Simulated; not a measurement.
In doubt: masses and optical values from hybrid runs of this build are listed as unsure, which bears on the screening that GW takes from such a start.

Rows from a G0W0 calculation on SrHfO3 (P4mm) (G0W0 on HSE06, plane waves, PAW; PAW set soft_1; 4×4×4 mesh, 261 empty bands, screening to 138 eV, PAW set soft_1 files), in eV. Spin-orbit coupling is left out.

| row | k | band | start | Σx | Σc at the solution | Vxc |
| --- | --- | --- | --- | --- | --- | --- |
| A | Γ | c2 | 14.505 | -9.443 | -4.190 | -14.231 |
| B | Γ | v1 | 8.782 | -27.504 | 4.108 | -23.324 |
| C | Γ | c1 | 14.430 | -9.363 | -4.202 | -14.159 |
| D | (-0.500, -0.500, -0.500) | v1 | 9.100 | -25.703 | 3.975 | -21.665 |
| E | Γ | v2 | 8.764 | -27.417 | 4.093 | -23.250 |
| F | (-0.500, -0.500, -0.500) | c1 | 16.950 | -7.280 | -4.176 | -12.138 |

Q: Give the quasiparticle energies and the shift of each level.

The quasiparticle equation reads E = start + Σx + Σc(E) − Vxc.

| row | E (eV) | shift (eV) |
| --- | --- | --- |
| A | 15.104 | +0.598 |
| B | 8.711 | −0.071 |
| C | 15.024 | +0.594 |
| D | 9.037 | −0.063 |
| E | 8.690 | −0.074 |
| F | 17.632 | +0.682 |

Limits: not at the basis limit; no spin-orbit coupling; coarse k mesh.

Wall times in the study that this comes from, which may hold more runs than are used here (SrHfO3, 5 atoms), all on 1 × NVIDIA H100 80GB HBM3 (shared by up to 6 runs) with 3 threads of AMD EPYC 7R13 (Zen 3), shared host:

| run | level | k-mesh | cutoff | empty bands | screening cutoff | frequencies | runs | wall time |
| --- | --- | --- | --- | --- | --- | --- | --- | --- |
| SCF and bands | LDA | 6×6×6 | 420 eV | – | – | – | 1 | 7.1 s |
| G0W0 | LDA | 4×4×4 | 420 eV to 930 eV | 74 to 562 | 60 eV to 230 eV | contour deformation; plasmon pole | 6 | 15 to 38 s each |
| SCF and bands | HSE06 | 4×4×4 | 420 eV | – | – | – | 1 | 21 s |
| SCF and bands | LDA, spin-orbit | 6×6×6 | 420 eV | – | – | – | 1 | 12 s |
| G0W0 | HSE06 | 4×4×4 | 420 eV | 261 | 138 eV | contour deformation | 1 | 47 s |
| SCF and optical response | LDA | 6×6×6 | 420 eV | – | – | – | 1 | 50 s |
| dielectric response | LDA | 6×6×6 | 420 eV | – | – | – | 1 | 38 s |
| G0W0 (altered settings) | LDA | 4×4×4 | 420 eV | 53 | 100 eV | contour deformation | 1 | 15 s |
| SCF and bands | PBE0 | 4×4×4 | 420 eV | – | – | – | 1 | 19 s |
| G0W0 | PBE0 | 4×4×4 | 420 eV | 261 | 138 eV | contour deformation | 1 | 51 s |

[Runs of the session that timed out or met a known fault of the program may be left out.]

[Cells called generated may have been cut or substituted from an entry of the Crystallography Open Database or the Materials Project.]

[Hosts, paths, dates, database ids (printed as entryN), source tags and the programs' standing remarks are cut or masked in the printed files.]
